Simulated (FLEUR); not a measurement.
**CeAg: which magnetic order is lowest**

Wanted: the moments of CeAg and the energy of each order that was tried.

Main program and level: FLEUR MaX-R8.1; PBE with U = 6 eV on Ce f; all-electron FLAPW, Dirac cores, scalar-relativistic bands.

This is a report of a sequence of runs, with most program output left out.

## Step 1: The starting structure

It takes space group P4/mmm (No. 123, tetragonal). The conventional cell has a = 3.739 Å, b = 3.739 Å, c = 3.811 Å, α = 90.00°, β = 90.00°, γ = 90.00°. Nearest to Ce lie 8 Ag at 3.26 Å. Ag has 8 Ce at 3.26 Å nearest. Farther neighbours are not listed.

## Step 2: Run 1 (ferro +)

The parallel start comes first: it shows whether parallel moments hold. The U counters the self-interaction that shrinks the moments of a localised shell.

The file n_mmp_mat seeds the f occupations with whole cubic orbitals by Hund's first rule, so that the U acts from the first pass. inpgen writes inp.xml from crystal.txt; cutoffs, mixing, functional, smearing and local orbitals are then set in the file. The k list default-1 (kpts.xml, not shown) is a Γ-centred 6×6×6 mesh; where the ranks do not divide the number of points, some are split in two of half the weight.

inp.xml

```
<?xml version="1.0" encoding="UTF-8" standalone="no"?>
<fleurInput fleurInputVersion="0.39">
   <comment>
      CeAg
   </comment>
   <calculationSetup>
      <cutoffs Kmax="3.6" Gmax="10.8" GmaxXC="10.8" numbands="0"/>
      <scfLoop itmax="130" minDistance="0.0001" maxIterBroyd="15" imix="Anderson" alpha="0.05" precondParam="0.0" spinf="2.0" sdNocoIR="T"/>
      <coreElectrons ctail="T" frcor="F" kcrel="0" coretail_lmax="0"/>
      <xcFunctional name="pbe" relativisticCorrections="F"/>
      <magnetism jspins="2"/>
      <soc l_soc="F" theta="0.0" phi="0.0" spav="F"/>
      <expertModes spex="0" secvar="F"/>
      <geometryOptimization l_f="F" forcealpha="1.0" forcemix="BFGS" epsdisp="0.00001" epsforce="0.00001"/>
      <ldaU l_linMix="F" mixParam="0.05" spinf="1.0"/>
   </calculationSetup>
   <cell>
      <bzIntegration valenceElectrons="29.0" mode="hist" fermiSmearingEnergy="0.00183747">
         <kPointListSelection listName="default-1"/>
         <xi:include xmlns:xi="http://www.w3.org/2001/XInclude" href="kpts.xml"> </xi:include>
      </bzIntegration>
      <xi:include xmlns:xi="http://www.w3.org/2001/XInclude" href="sym.xml"> </xi:include>
      <bulkLattice scale="1.0">
         <bravaisMatrix>
            <row-1>    7.0656859798793992     0.0000000000000000     0.0000000000000000</row-1>
            <row-2>    0.0000000000000000     7.0656859798793992     0.0000000000000000</row-2>
            <row-3>    0.0000000000000000     0.0000000000000000     7.2017462608505998</row-3>
         </bravaisMatrix>
      </bulkLattice>
   </cell>
   <atomSpecies>
      <species name="Cerium (Ce1.001" element="Ce" atomicNumber="58">
         <mtSphere radius="2.8" gridPoints="925" logIncrement="0.014"/>
         <atomicCutoffs lmax="10" lnonsphr="8"/>
         <electronConfig flipSpins="F">
            <coreConfig>(1s1/2) (2s1/2) (2p1/2) (2p3/2) (3s1/2) (3p1/2) (3p3/2) (4s1/2) (3d3/2) (3d5/2) (4p1/2) (4p3/2) (4d3/2) (4d5/2)</coreConfig>
            <valenceConfig>(5s1/2) (5p1/2) (5p3/2) (6s1/2) (5d3/2) (5d5/2) (4f5/2) (4f7/2)</valenceConfig>
            <stateOccupation state="(5d3/2)" spinUp="0.2" spinDown="0.2"/>
            <stateOccupation state="(5d5/2)" spinUp="0.3005" spinDown="0.2995"/>
            <stateOccupation state="(4f5/2)" spinUp="0.4285714285714" spinDown="0.0"/>
            <stateOccupation state="(4f7/2)" spinUp="0.5714285714286" spinDown="0.0"/>
         </electronConfig>
         <energyParameters s="6" p="6" d="5" f="4"/>
         <ldaU l="3" U="6.0" J="0.0" l_amf="F"/>
         <lo type="SCLO" l="0" n="5" eDeriv="0"/>
         <lo type="SCLO" l="1" n="5" eDeriv="0"/>
      </species>
      <species name="Silver (Ag)" element="Ag" atomicNumber="47">
         <mtSphere radius="2.8" gridPoints="925" logIncrement="0.014"/>
         <atomicCutoffs lmax="10" lnonsphr="8"/>
         <electronConfig flipSpins="F">
            <coreConfig>(1s1/2) (2s1/2) (2p1/2) (2p3/2) (3s1/2) (3p1/2) (3p3/2) (4s1/2) (3d3/2) (3d5/2)</coreConfig>
            <valenceConfig>(4p1/2) (4p3/2) (5s1/2) (4d3/2) (4d5/2)</valenceConfig>
            <stateOccupation state="(5s1/2)" spinUp="0.500000" spinDown="0.500000"/>
         </electronConfig>
         <energyParameters s="5" p="5" d="4" f="4"/>
         <lo type="SCLO" l="1" n="4" eDeriv="0"/>
      </species>
   </atomSpecies>
   <atomGroups>
      <atomGroup species="Cerium (Ce1.001">
         <relPos label="                   1">1.000/2.000 1.000/2.000 1.000/2.000</relPos>
         <force calculate="T" relaxXYZ="TTT"/>
      </atomGroup>
      <atomGroup species="Silver (Ag)">
         <relPos label="                   2">.0000000000 .0000000000 .0000000000</relPos>
         <force calculate="T" relaxXYZ="TTT"/>
      </atomGroup>
   </atomGroups>
   <output dos="F" band="F" slice="F">
      <bandDOS minEnergy="-.5*Htr" maxEnergy="0.5*Htr" sigma="0.015" storeEVData="T"/>
      <plotting iplot="0" polar="F">
         <plot TwoD="T" vec1="  1.0  0.0  0.0" vec2="  0.0  1.0  0.0" vec3="  0.0  0.0  1.0" zero="  0.0  0.0  0.0" file="plot"/>
      </plotting>
      <moessbauerParams electricFieldGradient="F" isomerShift="F" coreHyperfine="F" valenceHyperfine="F"/>
   </output>
</fleurInput>
```

crystal.txt

```
CeAg
&input film=F cartesian=F /
3.73900000000  0.00000000000  0.00000000000
0.00000000000  3.73900000000  0.00000000000
0.00000000000  0.00000000000  3.81100000000
1.8897261246
1.0 1.0 1.0

2
58 0.50000000000  0.50000000000  0.50000000000 : 1.001
47 0.00000000000  0.00000000000  0.00000000000

&kpt div1=6 div2=6 div3=6 gamma=T /
```

On the command line:

```sh
> OMP_NUM_THREADS=1 inpgen -f crystal.txt > inpgen.log  # inp.xml is then edited as shown
> OMP_NUM_THREADS=1 mpirun -n 4 fleur_MPI > fleur.log
```

It took 27 s on 4 MPI ranks of Intel Xeon Platinum 8488C (Sapphire Rapids), shared host; peak memory 0.3 GiB; 1.8 min of CPU time.

Read from the output:

| Property | Result |
| --- | --- |
| free energy | -385930.0712 eV |
| program's band gap on this mesh (in a metal only a level spacing) | 0.09183 eV |
| magnetization | 1.034 μB |
| final state | ferromagnetic |
| largest moment | 1.004 μB |

After 20 cycles the largest moment stands at 1.00 μB.

## Step 3: Start 2: antiferro q=(0,1/2,1/2) +-

Reversing part of the moments tests the sign of the couplings between them.

This order needs a doubled cell of 4 atoms. The mesh is halved along the doubled vector, so that both cells sample the same points. The k list default-1 (kpts.xml, not shown) is a Γ-centred 6×3×6 mesh.

inp.xml: that of step 2 with these lines changed.

```diff
@@ -17,3 +17,3 @@
    <cell>
-      <bzIntegration valenceElectrons="29.0" mode="hist" fermiSmearingEnergy="0.00183747">
+      <bzIntegration valenceElectrons="58.0" mode="hist" fermiSmearingEnergy="0.00183747">
          <kPointListSelection listName="default-1"/>
@@ -25,4 +25,4 @@
             <row-1>    7.0656859798793992     0.0000000000000000     0.0000000000000000</row-1>
-            <row-2>    0.0000000000000000     7.0656859798793992     0.0000000000000000</row-2>
-            <row-3>    0.0000000000000000     0.0000000000000000     7.2017462608505998</row-3>
+            <row-2>    0.0000000000000000    14.1313719597587983     0.0000000000000000</row-2>
+            <row-3>    0.0000000000000000     7.0656859798793992     7.2017462608505998</row-3>
          </bravaisMatrix>
@@ -47,2 +47,18 @@
       </species>
+      <species name="Cerium (Ce-1.001" element="Ce" atomicNumber="58">
+         <mtSphere radius="2.8" gridPoints="925" logIncrement="0.014"/>
+         <atomicCutoffs lmax="10" lnonsphr="8"/>
+         <electronConfig flipSpins="F">
+            <coreConfig>(1s1/2) (2s1/2) (2p1/2) (2p3/2) (3s1/2) (3p1/2) (3p3/2) (4s1/2) (3d3/2) (3d5/2) (4p1/2) (4p3/2) (4d3/2) (4d5/2)</coreConfig>
+            <valenceConfig>(5s1/2) (5p1/2) (5p3/2) (6s1/2) (5d3/2) (5d5/2) (4f5/2) (4f7/2)</valenceConfig>
+            <stateOccupation state="(5d3/2)" spinUp="0.2" spinDown="0.2"/>
+            <stateOccupation state="(5d5/2)" spinUp="0.2995" spinDown="0.3005"/>
+            <stateOccupation state="(4f5/2)" spinUp="0.0" spinDown="0.4285714285714"/>
+            <stateOccupation state="(4f7/2)" spinUp="0.0" spinDown="0.5714285714286"/>
+         </electronConfig>
+         <energyParameters s="6" p="6" d="5" f="4"/>
+         <ldaU l="3" U="6.0" J="0.0" l_amf="F"/>
+         <lo type="SCLO" l="0" n="5" eDeriv="0"/>
+         <lo type="SCLO" l="1" n="5" eDeriv="0"/>
+      </species>
       <species name="Silver (Ag)" element="Ag" atomicNumber="47">
@@ -61,3 +77,7 @@
       <atomGroup species="Cerium (Ce1.001">
-         <relPos label="                   1">1.000/2.000 1.000/2.000 1.000/2.000</relPos>
+         <relPos label="                   1">1.000/2.000 .0000000000 1.000/2.000</relPos>
+         <force calculate="T" relaxXYZ="TTT"/>
+      </atomGroup>
+      <atomGroup species="Cerium (Ce-1.001">
+         <relPos label="                   2">1.000/2.000 1.000/2.000 1.000/2.000</relPos>
          <force calculate="T" relaxXYZ="TTT"/>
@@ -65,3 +85,4 @@
       <atomGroup species="Silver (Ag)">
-         <relPos label="                   2">.0000000000 .0000000000 .0000000000</relPos>
+         <relPos label="                   3">.0000000000 .0000000000 .0000000000</relPos>
+         <relPos label="                   4">.0000000000 1.000/2.000 .0000000000</relPos>
          <force calculate="T" relaxXYZ="TTT"/>
```

crystal.txt

```
CeAg
&input film=F cartesian=F /
3.73900000000  0.00000000000  0.00000000000
0.00000000000  7.47800000000  0.00000000000
0.00000000000  3.73900000000  3.81100000000
1.8897261246
1.0 1.0 1.0

4
58 0.50000000000  0.00000000000  0.50000000000 : 1.001
58 0.50000000000  0.50000000000  0.50000000000 : -1.001
47 0.00000000000  0.00000000000  0.00000000000
47 0.00000000000  0.50000000000  0.00000000000

&kpt div1=6 div2=3 div3=6 gamma=T /
```

The job ended after 91 s (4 MPI ranks; peak memory 0.46 GiB).

Spin moment in the muffin-tin sphere by atom:

```
atom  spin moment in the muffin-tin sphere (μB)
 Ce1                                       1.04
 Ce2                                      -1.04
 Ag3                                       0.00
 Ag4                                       0.00
```

Read from the output:

| Quantity | Value |
| --- | --- |
| free energy | -771860.1472 eV |
| program's band gap on this mesh (in a metal only a level spacing) | 0.09630 eV |
| magnetization | 0 μB |
| final state | antiferromagnetic |

It lies 2.35 meV a seeded atom under the first start, and its largest moment is 1.04 μB against 1.00 μB.

## Step 4: Run 3 (antiferro q=(1/2,1/2,1/2) +-)

The cell is doubled to 4 atoms to hold this order. The mesh is halved along the doubled vector, so that both cells sample the same points. The k list default-1 (kpts.xml, not shown) is a Γ-centred 3×6×6 mesh.

inp.xml: that of step 3 with these lines changed.

```diff
@@ -24,5 +24,5 @@
          <bravaisMatrix>
-            <row-1>    7.0656859798793992     0.0000000000000000     0.0000000000000000</row-1>
-            <row-2>    0.0000000000000000    14.1313719597587983     0.0000000000000000</row-2>
-            <row-3>    0.0000000000000000     7.0656859798793992     7.2017462608505998</row-3>
+            <row-1>   14.1313719597587983     0.0000000000000000     0.0000000000000000</row-1>
+            <row-2>    7.0656859798793992     7.0656859798793992     0.0000000000000000</row-2>
+            <row-3>    7.0656859798793992     0.0000000000000000     7.2017462608505998</row-3>
          </bravaisMatrix>
@@ -77,3 +77,3 @@
       <atomGroup species="Cerium (Ce1.001">
-         <relPos label="                   1">1.000/2.000 .0000000000 1.000/2.000</relPos>
+         <relPos label="                   1">1.000/2.000 1.000/2.000 1.000/2.000</relPos>
          <force calculate="T" relaxXYZ="TTT"/>
@@ -81,3 +81,3 @@
       <atomGroup species="Cerium (Ce-1.001">
-         <relPos label="                   2">1.000/2.000 1.000/2.000 1.000/2.000</relPos>
+         <relPos label="                   2">.0000000000 1.000/2.000 1.000/2.000</relPos>
          <force calculate="T" relaxXYZ="TTT"/>
@@ -85,4 +85,4 @@
       <atomGroup species="Silver (Ag)">
-         <relPos label="                   3">.0000000000 .0000000000 .0000000000</relPos>
-         <relPos label="                   4">.0000000000 1.000/2.000 .0000000000</relPos>
+         <relPos label="                   3">-1.000/4.000 .0000000000 .0000000000</relPos>
+         <relPos label="                   4">1.000/4.000 .0000000000 .0000000000</relPos>
          <force calculate="T" relaxXYZ="TTT"/>
```

crystal.txt

```
CeAg
&input film=F cartesian=F /
7.47800000000  0.00000000000  0.00000000000
3.73900000000  3.73900000000  0.00000000000
3.73900000000  0.00000000000  3.81100000000
1.8897261246
1.0 1.0 1.0

4
58 0.75000000000  0.50000000000  0.50000000000 : 1.001
58 0.25000000000  0.50000000000  0.50000000000 : -1.001
47 0.00000000000  0.00000000000  0.00000000000
47 0.50000000000  0.00000000000  0.00000000000

&kpt div1=3 div2=6 div3=6 gamma=T /
```

It took 66 s on 4 MPI ranks; peak memory 0.45 GiB; 4.4 min of CPU time.

Spin moment in the muffin-tin sphere by atom:

```
atom  spin moment in the muffin-tin sphere (μB)
 Ce1                                       1.01
 Ce2                                      -1.01
 Ag3                                       0.00
 Ag4                                       0.00
```

Numbers from this step:

```yaml
free_energy: -771860.1450 eV
program_s_band_gap_on_this_mesh_in_a_metal_only_a_level_spacing: 0.09284 eV
magnetization: 0 μB
final_state: antiferromagnetic
```

It lies 1.30 meV a seeded atom under the first start, and its largest moment is 1.01 μB against 1.00 μB.

## Step 5: Ranking

Free energies are divided by the number of seeded atoms, so that cells of unlike size compare. Wavevectors q in the names are fractions of the primitive cell's reciprocal vectors.

Orders:

```
                       start        final state  typed order kept  energy over the lowest (meV a seeded atom)  largest sphere moment (μB)  net moment (μB a primitive cell)  mesh matched  CPU time (s)
                     ferro +      ferromagnetic               yes                                       2.353                       1.004                             1.034           yes         105.8
  antiferro q=(0,1/2,1/2) +-  antiferromagnetic               yes                                           0                       1.043                                 0           yes           363
antiferro q=(1/2,1/2,1/2) +-  antiferromagnetic               yes                                       1.056                       1.015                                 0           yes         261.3
```

## Step 6: Spin–orbit coupling, moments along [001]

Spin–orbit coupling ties the spins to the lattice and lets orbital moments form.

A new self-consistent run of the start antiferro q=(0,1/2,1/2) +-, with the moments along z. Here n_mmp_mat seeds f states of whole m by Hund's three rules. The k list default-1 (kpts.xml, not shown) is a Γ-centred 6×3×6 mesh.

inp.xml: that of step 2 with these lines changed.

```diff
@@ -6,3 +6,3 @@
    <calculationSetup>
-      <cutoffs Kmax="3.6" Gmax="10.8" GmaxXC="10.8" numbands="0"/>
+      <cutoffs Kmax="3.6" Gmax="10.8" GmaxXC="10.8" numbands="138"/>
       <scfLoop itmax="130" minDistance="0.0001" maxIterBroyd="15" imix="Anderson" alpha="0.05" precondParam="0.0" spinf="2.0" sdNocoIR="T"/>
@@ -11,3 +11,3 @@
       <magnetism jspins="2"/>
-      <soc l_soc="F" theta="0.0" phi="0.0" spav="F"/>
+      <soc l_soc="T" theta="0.0" phi="0.0" spav="F"/>
       <expertModes spex="0" secvar="F"/>
@@ -17,3 +17,3 @@
    <cell>
-      <bzIntegration valenceElectrons="29.0" mode="hist" fermiSmearingEnergy="0.00183747">
+      <bzIntegration valenceElectrons="58.0" mode="hist" fermiSmearingEnergy="0.00183747">
          <kPointListSelection listName="default-1"/>
@@ -25,4 +25,4 @@
             <row-1>    7.0656859798793992     0.0000000000000000     0.0000000000000000</row-1>
-            <row-2>    0.0000000000000000     7.0656859798793992     0.0000000000000000</row-2>
-            <row-3>    0.0000000000000000     0.0000000000000000     7.2017462608505998</row-3>
+            <row-2>    0.0000000000000000    14.1313719597587983     0.0000000000000000</row-2>
+            <row-3>    0.0000000000000000     7.0656859798793992     7.2017462608505998</row-3>
          </bravaisMatrix>
@@ -47,2 +47,18 @@
       </species>
+      <species name="Cerium (Ce-1.001" element="Ce" atomicNumber="58">
+         <mtSphere radius="2.8" gridPoints="925" logIncrement="0.014"/>
+         <atomicCutoffs lmax="10" lnonsphr="8"/>
+         <electronConfig flipSpins="F">
+            <coreConfig>(1s1/2) (2s1/2) (2p1/2) (2p3/2) (3s1/2) (3p1/2) (3p3/2) (4s1/2) (3d3/2) (3d5/2) (4p1/2) (4p3/2) (4d3/2) (4d5/2)</coreConfig>
+            <valenceConfig>(5s1/2) (5p1/2) (5p3/2) (6s1/2) (5d3/2) (5d5/2) (4f5/2) (4f7/2)</valenceConfig>
+            <stateOccupation state="(5d3/2)" spinUp="0.2" spinDown="0.2"/>
+            <stateOccupation state="(5d5/2)" spinUp="0.2995" spinDown="0.3005"/>
+            <stateOccupation state="(4f5/2)" spinUp="0.0" spinDown="0.4285714285714"/>
+            <stateOccupation state="(4f7/2)" spinUp="0.0" spinDown="0.5714285714286"/>
+         </electronConfig>
+         <energyParameters s="6" p="6" d="5" f="4"/>
+         <ldaU l="3" U="6.0" J="0.0" l_amf="F"/>
+         <lo type="SCLO" l="0" n="5" eDeriv="0"/>
+         <lo type="SCLO" l="1" n="5" eDeriv="0"/>
+      </species>
       <species name="Silver (Ag)" element="Ag" atomicNumber="47">
@@ -61,3 +77,7 @@
       <atomGroup species="Cerium (Ce1.001">
-         <relPos label="                   1">1.000/2.000 1.000/2.000 1.000/2.000</relPos>
+         <relPos label="                   1">1.000/2.000 .0000000000 1.000/2.000</relPos>
+         <force calculate="T" relaxXYZ="TTT"/>
+      </atomGroup>
+      <atomGroup species="Cerium (Ce-1.001">
+         <relPos label="                   2">1.000/2.000 1.000/2.000 1.000/2.000</relPos>
          <force calculate="T" relaxXYZ="TTT"/>
@@ -65,3 +85,4 @@
       <atomGroup species="Silver (Ag)">
-         <relPos label="                   2">.0000000000 .0000000000 .0000000000</relPos>
+         <relPos label="                   3">.0000000000 .0000000000 .0000000000</relPos>
+         <relPos label="                   4">.0000000000 1.000/2.000 .0000000000</relPos>
          <force calculate="T" relaxXYZ="TTT"/>
```

crystal.txt

```
CeAg
&input film=F cartesian=F /
3.73900000000  0.00000000000  0.00000000000
0.00000000000  7.47800000000  0.00000000000
0.00000000000  3.73900000000  3.81100000000
1.8897261246
1.0 1.0 1.0

4
58 0.50000000000  0.00000000000  0.50000000000 : 1.001
58 0.50000000000  0.50000000000  0.50000000000 : -1.001
47 0.00000000000  0.00000000000  0.00000000000
47 0.00000000000  0.50000000000  0.00000000000

&soc 0.0000000 0.0000000 /
&kpt div1=6 div2=3 div3=6 gamma=T /
```

Elapsed: 17 min, on 4 MPI ranks; peak memory 0.75 GiB; 67 min of CPU time.

Spin moment in the muffin-tin sphere by atom:

```
atom  spin moment in the muffin-tin sphere (μB)
 Ce1                                       1.06
 Ce2                                      -1.06
 Ag3                                       0.00
 Ag4                                       0.00
```

This step gave:

```yaml
free_energy: -771859.9218 eV
program_s_band_gap_on_this_mesh_in_a_metal_only_a_level_spacing: 6.68e-8 eV
magnetization: 0 μB
final_state: antiferromagnetic
orbital_moment_along_the_spin: -2.907 μB
```

Orbital moment in the sphere, along the spin axis by atom:

```
atom  orbital moment in the sphere, along the spin axis (μB)
 Ce1                                                   -2.91
 Ce2                                                    2.91
 Ag3                                                    0.00
 Ag4                                                    0.00
```

## Step 7: Outcome

```yaml
lowest_state_found: antiferromagnetic (typed antiferro q=(0,1/2,1/2) +-)
largest_site_spin_moment: 1.04 μB
next_finished_state: antiferromagnetic, 1.06 meV a seeded atom higher
orbital_moment_on_the_atom_of_largest_spin_along_its_spin_spin_orbit_run: -2.91 μB
spin_plus_orbital_moment: Ce 1.85 μB
```

**Reading.** The lowest state found is antiferromagnetic, reached from the start antiferro q=(0,1/2,1/2) +-, with moments up to 1.04 μB. The two lowest states lie so close that the mesh, the functional or spin–orbit coupling could swap them. The orbital moment is antiparallel to the spin, as Hund's third rule has it for a shell under half filled. The f shell was seeded by Hund's rules, so the run need not end in the lowest state; crystal-field states that mix several m can carry less. Only 3 starts were tried; other patterns of signs, canted and longer-period orders were not. Open f shells have many stationary orbital fillings, so the state need not be the lowest, and spin-only moments miss the orbital part.

[Logs and program files are shortened in this print: banners, set-up blocks, solver, clock and traceback lines can be left out without a mark of their own.]

[Logs are printed without paths, hosts, clocks, repeated set-up lines and the standing remarks that a program may print on its own settings, such as how far it seeks lower states.]

[Hosts, paths, dates, database ids (printed as entryN), source tags and the programs' standing remarks are cut or masked in the printed files.]

[Where a cell is said to come from a database of computed structures, the database is the Materials Project.]
